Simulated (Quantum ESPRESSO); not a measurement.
# BP: pressure against volume, fitted and tested on a withheld row

System: BP, 1 B and 1 P in the cell, space group F-43m. From the study “BP (F-43m): mode Grüneisen parameters from a pressure series”.

Method: DFT LDA, scalar-relativistic, plane waves, PseudoDojo norm-conserving pseudopotentials (Quantum ESPRESSO 7.5). Settings shared by all rows: cutoff 84 Ry, 12×12×12 k-mesh, fixed occupations, SCF threshold 1.00e-12 Ry.

Each row is one run; the cell is scaled evenly and the fractional positions agree within 0.0002.

Results; the value marked ? is withheld (times on 4 MPI ranks of Arm Neoverse V1, shared host):

```csv
volume (Å³/atom),pressure (GPa),time
10.261,20.00,6.1 s
10.434,?,5.6 s
10.622,11.99,5.6 s
10.825,7.99,5.8 s
11.047,3.99,5.8 s
11.293,-0.01,5.6 s
11.566,-4.00,5.6 s
```

**Question.** Choose a law, fit it, and give the withheld pressure (volume = 10.434 Å³/atom).

**Law.** The bulk modulus is B = −dP/d ln V, and it changes with volume, so the pressure is fitted as a parabola in u = ln(V/10.825). In symbols, P = c0 + c1 u + c2 u², with pressure in GPa.

**Fit.** Least squares on 6 rows gives c0 = 7.9958, c1 = -204.892 and c2 = 360.989.

```csv
volume (Å³/atom),u,computed,fit,computed − fit
10.261,-0.053508,20.00,19.993,0.007
10.622,-0.018931,11.99,12.004,-0.014
10.825,0,7.99,7.996,-0.006
11.047,0.020301,3.99,3.985,0.005
11.293,0.042325,-0.01,-0.030,0.020
11.566,0.066211,-4.00,-3.988,-0.012
```

At V = 10.825, where u = 0, the slope gives B = −dP/d ln V = 205 GPa. The fit crosses zero pressure at u = 0.0422, V = 11.29 Å³/atom.

**Prediction.** At volume = 10.434 Å³/atom, u = -0.036789, so the law predicts 16.022 GPa. The computed value is 16.00 GPa, 0.022 below the prediction (0.1 % of it). The row lies between fitted rows, so this is an interpolation. The miss is 1.9 times the rms residual of the fit, 0.012.

[Host names and launcher messages were left out of these logs when they were recorded.]

[Logs are printed without paths, hosts, clocks, repeated set-up lines and the standing remarks that a program may print on its own settings, such as how far it seeks lower states.]

[Hosts, paths, dates, database ids (printed as entryN), source tags and the programs' standing remarks are cut or masked in the printed files.]
